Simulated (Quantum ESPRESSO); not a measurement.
# Monolayer T-ZrS2, strain +3 %: surface electronic structure

Aim: the bands that angle-resolved photoemission would see on monolayer T-ZrS2, strain +3 %, and the vacuum level.

Main program and level: Quantum ESPRESSO 7.5; DFT, PBEsol, plane waves, ultrasoft GBRV pseudopotentials, scalar-relativistic.

Report form: the programs' logs are mostly left out.

### Step 1. The starting structure

The cell holds 3 atoms: 2 S and 1 Zr. Its edges and angles: a = 3.739 Å, b = 3.739 Å, c = 17.916 Å, α = 90.0°, β = 90.0°, γ = 120.0°. It derives from ZrS2. How the cell was made: sheets cut from a layered crystal; 1 sheet; biaxial strain (%): 3. Regions: L1, 1 atom (1 S); L2, 1 atom (1 Zr); L3, 1 atom (1 S). Vacuum lies along c.

### Step 2. Relaxing the atoms

The cut or typed positions aren't at rest, and spectra shift with geometry, so the relaxation comes first. A dispersion term is on.

Input file relax.in:

```
&control
  calculation = 'relax'
  prefix = 'pes'
  outdir = './tmp'
  pseudo_dir = './pp'
  tprnfor = .true.
  nstep = 45
  forc_conv_thr = 0.00117
/
&system
  ibrav = 0
  nat = 3
  ntyp = 2
  ecutwfc = 40.0
  ecutrho = 200.0
  occupations = 'smearing'
  nbnd = 20
  smearing = 'fd'
  degauss = 0.00147
  vdw_corr = 'dft-d3'
  dftd3_version = 4
/
&electrons
  conv_thr = 1.8e-08
  mixing_beta = 0.3
  electron_maxstep = 120
  mixing_mode = 'local-TF'
/
&ions
/
ATOMIC_SPECIES
S 32.0600 s_pbesol_v1.4.uspp.F.UPF
Zr 91.2240 zr_pbesol_v1.uspp.F.UPF
CELL_PARAMETERS angstrom
 3.738899012 0.000000000 0.000000000
 -1.869449506 3.237981527 0.000000000
 0.000000000 0.000000000 17.915640000
ATOMIC_POSITIONS crystal
S 0.333333333 0.666666667 0.581371360
Zr 0.000000000 0.000000000 0.500000000
S 0.666666667 0.333333333 0.418628640
K_POINTS automatic
6 6 1 0 0 0
```

The run is started by

```
> OMP_NUM_THREADS=1 mpirun -n 4 pw.x -nk 4 -in relax.in > relax.out
```

The job ended after 54 s (4 MPI ranks of AMD EPYC 9R14 (Zen 4), shared host; 3.6 min of CPU time).

Relaxation path:

```csv
step,energy less that of the first step (eV),largest force (eV/Å)
1,0.0000,0.6742
2,-0.0168,0.5383
3,-0.0309,0.3860
4,-0.0433,0.1526
5,-0.0455,0.0026
6,-0.0455,0.0001
```

The atoms that moved most (Å):

```csv
atom,dx,dy,dz,length
S1,0.000,0.000,-0.067,0.067
S3,0.000,0.000,0.067,0.067
```

The relaxed structure:

```cif
data_structure
_symmetry_space_group_name_H-M 'P 1'
_symmetry_Int_Tables_number 1
_cell_length_a 3.7389
_cell_length_b 3.7389
_cell_length_c 17.9156
_cell_angle_alpha 90.000
_cell_angle_beta 90.000
_cell_angle_gamma 120.000
_cell_volume 216.90
loop_
_atom_site_label
_atom_site_type_symbol
_atom_site_fract_x
_atom_site_fract_y
_atom_site_fract_z
_atom_site_occupancy
S1 S 0.33333 0.66667 0.57765 1
Zr2 Zr 0.00000 0.00000 0.50000 1
S3 S 0.66667 0.33333 0.42235 1
```

This step gave:

```yaml
free_energy: -2007.3037 eV
fermi_energy: -1.730 eV
gap_on_the_k_mesh: 1.379 eV
```

The relaxation ends 15 meV an atom lower, with a largest force of 1.1e-4 eV/Å.

### Step 3. Self-consistent run

The self-consistent run comes first.

Input file scf.in:

```
&control
  calculation = 'scf'
  prefix = 'pes'
  outdir = './tmp'
  pseudo_dir = './pp'
  tprnfor = .true.
/
&system
  ibrav = 0
  nat = 3
  ntyp = 2
  ecutwfc = 40.0
  ecutrho = 200.0
  occupations = 'smearing'
  nbnd = 20
  smearing = 'fd'
  degauss = 0.00147
/
&electrons
  conv_thr = 1.8e-08
  mixing_beta = 0.3
  electron_maxstep = 120
  mixing_mode = 'local-TF'
/
ATOMIC_SPECIES
S 32.0600 s_pbesol_v1.4.uspp.F.UPF
Zr 91.2240 zr_pbesol_v1.uspp.F.UPF
CELL_PARAMETERS angstrom
 3.738898920 0.000000000 0.000000000
 -1.869449460 3.237979940 0.000000000
 0.000000000 0.000000000 17.915640830
ATOMIC_POSITIONS crystal
S 0.333333330 0.666666670 0.577645410
Zr 0.000000000 0.000000000 0.500000000
S 0.666666670 0.333333330 0.422354590
K_POINTS automatic
12 12 1 0 0 0
```

The run is started by

```
> OMP_NUM_THREADS=1 mpirun -n 4 pw.x -nk 4 -in scf.in > scf.out
```

The job ended after 20 s (4 MPI ranks; 78 s of CPU time).

This step gave:

- free energy: -2006.7513 eV
- Fermi energy: -1.554 eV
- gap on the k-mesh: 1.384 eV

### Step 4. Planar potential and vacuum level

pp.x writes the bare plus Hartree potential and average.x takes its planar mean, whose flat part in the vacuum is the vacuum level.

Input file pp.in:

```
&inputpp
  prefix = 'pes'
  outdir = './tmp'
  filplot = 'v.dat'
  plot_num = 11
/
```

Input file average.in:

```
1
v.dat
1.0
400
3
3.779
```

The run is started by

```
> OMP_NUM_THREADS=1 pp.x -in pp.in > pp.out
> OMP_NUM_THREADS=1 average.x < average.in > average.out
```

Run time: 3.8 s. Hardware: 1 MPI rank.

Numbers from this step:

* ionisation potential, upper face: 6.563 eV
* upper vacuum level less the lowest empty level (Kohn–Sham affinity): 5.179 eV
* ionisation potential, lower face: 6.563 eV

From the valence-band maximum. The planar mean, electrostatic potential by z:

z (Å), planar mean, electrostatic potential (eV) and a bar from the least value:
```
      0.0        6.6 ##############################
      0.5        6.6 ##############################
      1.0        6.6 ##############################
      1.5        6.6 ##############################
      2.0        6.6 ##############################
      2.5        6.6 ##############################
      3.0        6.6 ##############################
      3.5        6.6 ##############################
      4.0        6.6 ##############################
      4.5        6.6 ##############################
      5.0        6.6 ##############################
      5.5        6.5 ##############################
      6.0        6.3 ##############################
      6.5        5.2 ############################
      7.0        0.3 #######################
      7.5       -8.1 #############
      8.0       -6.6 ##############
      8.5      -10.9 #########
      9.0      -18.7 
      9.5       -9.0 ###########
     10.0       -7.3 ##############
     10.5       -7.2 ##############
     11.0        1.7 ########################
     11.5        5.5 #############################
     12.0        6.4 ##############################
     12.5        6.5 ##############################
     13.0        6.6 ##############################
     13.5        6.6 ##############################
     14.0        6.6 ##############################
     14.5        6.6 ##############################
     15.0        6.6 ##############################
     15.5        6.6 ##############################
     16.0        6.6 ##############################
     16.5        6.6 ##############################
     17.0        6.6 ##############################
     17.5        6.6 ##############################
```

### Step 5. Bands by layer

The bands are solved at chosen points on the fixed potential, and their plane-wave coefficients give each state's share by layer.

Input file bands.in:

```
&control
  calculation = 'bands'
  prefix = 'pes'
  outdir = './tmp'
  pseudo_dir = './pp'
  verbosity = 'high'
/
&system
  ibrav = 0
  nat = 3
  ntyp = 2
  ecutwfc = 40.0
  ecutrho = 200.0
  occupations = 'smearing'
  nbnd = 20
  smearing = 'fd'
  degauss = 0.00147
/
&electrons
  conv_thr = 1.8e-08
  mixing_beta = 0.3
  electron_maxstep = 120
  mixing_mode = 'local-TF'
  diago_full_acc = .true.
/
ATOMIC_SPECIES
S 32.0600 s_pbesol_v1.4.uspp.F.UPF
Zr 91.2240 zr_pbesol_v1.uspp.F.UPF
CELL_PARAMETERS angstrom
 3.738898920 0.000000000 0.000000000
 -1.869449460 3.237979940 0.000000000
 0.000000000 0.000000000 17.915640830
ATOMIC_POSITIONS crystal
S 0.333333330 0.666666670 0.577645410
Zr 0.000000000 0.000000000 0.500000000
S 0.666666670 0.333333330 0.422354590
K_POINTS crystal
48
 0.33333333 0.33333333 0.00000000 1
 0.31666667 0.31666667 0.00000000 1
 0.30000000 0.30000000 0.00000000 1
 0.28333333 0.28333333 0.00000000 1
 0.26666667 0.26666667 0.00000000 1
 0.25000000 0.25000000 0.00000000 1
 ! [... 40 more points ...]
 0.36666667 0.26666667 0.00000000 1
 0.35000000 0.30000000 0.00000000 1
```

The run is started by

```
> OMP_NUM_THREADS=1 mpirun -n 4 pw.x -nk 4 -in bands.in > bands.out
```

Run time: 17 s. Hardware: 4 MPI ranks; 65 s of CPU time.

A(k,E), total over k along the path and E. Zero: valence-band maximum.

Ten even steps from '_' (0.02 eV⁻¹) to '@' (2.94 eV⁻¹), each cell a mean:
```
....--======**%%**++--......--========::______________......
________............__________........______________________
::::::::--====--::..____________..::--======++++==----::::::
######**==::::::======------======++++**++++++++++**########
::----==++****++--::::::::::::--====::..____________....::::
----::::----==++##%%%%++==++##**==::......______..::====----
__________________..::++**++--::::----============--..______
________________________....________________________________
________________..__..::--::......__________________________
________..--======**%%@@%%@@@@##++====::..__________________
....::====::..::==##**======****++++==++********==--::......
##**==::..::==++++--..________::--..::----====++**##++++####
%%%%@@@@@@%%**++::______________::==::::--==++++++##@@@@%%%%
..::++******++====--------------==**%%@@%%##%%%%##++++++--..
@@%%++++++##%%@@%%%%%%%%##%%%%######**++++==------====++##@@
++********==----====++======++++========--....____..::==**++
______________________......__________..::============::..__
____________________________________________......__________
____________________________________________________________
____________________________________________________________
____________________________________________________________
____________________________________________________________
```
Columns: k along the path (Å⁻¹) from 0 to 2.65; rows upwards: E (eV) from -6.91 to 4.90.

A(k,E), top over k along the path and E. Zero: valence-band maximum.

Ten even steps from '0' (0.00 eV⁻¹) to '9' (1.02 eV⁻¹), each cell a mean:
```
011223454421012333310000000000
000000000000000011000000000000
110001111000000011111110000011
333211112332223332221100011233
111233321111211121000000000011
111111223332122221100000012211
000000000011211111222233320000
000000000000000000000000000000
000000000012321000000000000000
000013444589899654421000000000
012442124664445544456666432110
764212444300000231223445665577
778887542000000024223444469877
124555433222222234776678754531
975445666555555555554433344479
555553222333333333332100012455
000000000000000000002333333100
000000000000000000000001000000
000000000000000000000000000000
000000000000000000000000000000
000000000000000000000000000000
000000000000000000000000000000
```
Columns: k along the path (Å⁻¹) from 0 to 2.65; rows upwards: E (eV) from -6.91 to 4.90.

A(k,E), middle over k along the path and E. Zero: valence-band maximum.

Ten even steps from '0' (0.00 eV⁻¹) to '9' (1.41 eV⁻¹), each cell a mean:
```
012233565320002333420000000110
000011111000000011100000000000
333355431000000011345667654333
899853223221112234678888899998
333456543211111254211100111123
332223457886567632110000013333
000000000125753222333322210000
000000000000000000000000000000
000000000000000000000000000000
000001111222122221110000000000
000110001222222111122222111000
221101111100000010011111222222
444443210000000011112222234444
011233322222222223444333322210
332234566666666555432211111123
222232223344444433332000001222
000000000000000000001222221000
000000000000000000000000000000
000000000000000000000000000000
000000000000000000000000000000
000000000000000000000000000000
000000000000000000000000000000
```
Columns: k along the path (Å⁻¹) from 0 to 2.65; rows upwards: E (eV) from -6.91 to 4.90.

Peaks of A(k,E) at the labelled points: for each region the eleven nearest the zero at most, each over 6 % of that point's highest, and the highest may be left out; weight and spread sum the levels within three half widths or 0.3 eV, so near peaks share levels. Peaks of the spectral function, the first 40 of 50 rows:

```csv
point,weight on,E (eV),A (1/eV),weight near the peak,rms spread of levels (eV)
K,total,-3.1,5.837,3,0.05
K,total,-1.6,4.982,3,0.106
K,total,2.22,2.24,1,0
K,total,3.22,4.322,2,0
K,top,-3.1,1.854,0.958,0.051
K,top,-1.58,1.523,0.986,0.111
K,top,2.22,0.319,0.141,0
K,top,3.22,0.613,0.282,0
K,middle,-3.1,1.089,0.552,0.048
K,middle,-1.6,1.268,0.629,0.064
K,middle,2.22,1.1,0.491,0
K,middle,3.22,2.366,1.1,0
Γ,total,-3.52,2.288,1,0
Γ,total,-2.74,4.336,2,0
Γ,total,-0.6,2.417,1,0
Γ,total,0,4.426,2,0
Γ,total,1.66,4.344,2,0
Γ,total,2.82,2.24,1,0
Γ,top,-3.52,0.575,0.253,0
Γ,top,-2.74,0.945,0.433,0
Γ,top,-0.6,0.711,0.287,0
Γ,top,0,1.662,0.762,0
Γ,top,1.66,0.469,0.206,0
Γ,top,2.82,0.601,0.272,0
Γ,middle,-3.52,0.91,0.401,0
Γ,middle,-2.74,1.599,0.739,0
Γ,middle,-0.6,0.533,0.233,0
Γ,middle,0,0.376,0.15,0
Γ,middle,1.66,2.429,1.136,0
Γ,middle,2.82,0.538,0.23,0
M,total,-4.12,2.182,1,0
M,total,-2.56,3.012,2,0.114
M,total,-2.38,3.145,3,0.25
M,total,-2,2.642,2,0.189
M,total,-0.96,4.332,2,0.006
M,total,1.38,2.176,1,0
M,total,3.32,3.258,2,0.085
M,top,-4.12,0.635,0.29,0
M,top,-2.56,1.02,0.659,0.114
M,top,-2.38,0.99,0.954,0.25
```

States with weight above 0.08 nearest the zero at K of the zone, within the window kept, -4.1 to 5.0 eV (levels that the program groups as degenerate share a row):

```csv
E (eV),"weight, total","weight, top","weight, middle"
-3.13,2.00,0.61,0.40
-3.02,1.00,0.34,0.16
-1.61,2.00,0.57,0.57
-1.38,1.00,0.41,0.06
2.21,1.00,0.14,0.49
3.21,2.00,0.28,1.10
```

States with weight above 0.08 nearest the zero at Γ of the zone, within the window kept, -4.1 to 5.0 eV (levels that the program groups as degenerate share a row):

```csv
E (eV),"weight, total","weight, top","weight, middle"
-3.52,1.00,0.25,0.40
-2.73,2.00,0.43,0.74
-0.61,1.00,0.29,0.23
0.00,2.00,0.76,0.15
1.66,2.00,0.21,1.14
2.82,1.00,0.27,0.23
```

States with weight above 0.08 nearest the zero at M of the zone, within the window kept, -4.1 to 5.0 eV (levels that the program groups as degenerate share a row):

```csv
E (eV),"weight, total","weight, top","weight, middle"
-4.13,1.00,0.29,0.25
-2.59,1.00,0.36,0.15
-2.37,1.00,0.30,0.18
-1.99,1.00,0.29,0.28
-0.98,1.00,0.36,0.12
-0.97,1.00,0.33,0.20
1.38,1.00,0.25,0.29
3.23,1.00,0.03,0.79
3.40,1.00,0.07,0.64
```

### Step 6. Summary of results

- ionisation potential: 6.56 eV
- electron affinity (Kohn–Sham): 5.18 eV

**Reading.** The valence top of monolayer T-ZrS2, strain +3 % lies 6.56 eV below the vacuum and the lowest empty level 5.18 eV. The gap on the path is indirect, from Γ to M. The strain counts from the parent's lattice, not from this functional's own. The affinity uses the Kohn–Sham gap, which is too small, so the true affinity is lower and the true ionisation potential usually higher.

[Logs are printed without paths, hosts, clocks, repeated set-up lines and the standing remarks that a program may print on its own settings, such as how far it seeks lower states.]

[Hosts, paths, dates, database ids (printed as entryN), source tags and the programs' standing remarks are cut or masked in the printed files.]

[Maps of the electrostatic potential energy from the unnamed code leave out the sawtooth potential of an applied field or a dipole correction, so their vacuum need not be flat; work functions include it.]
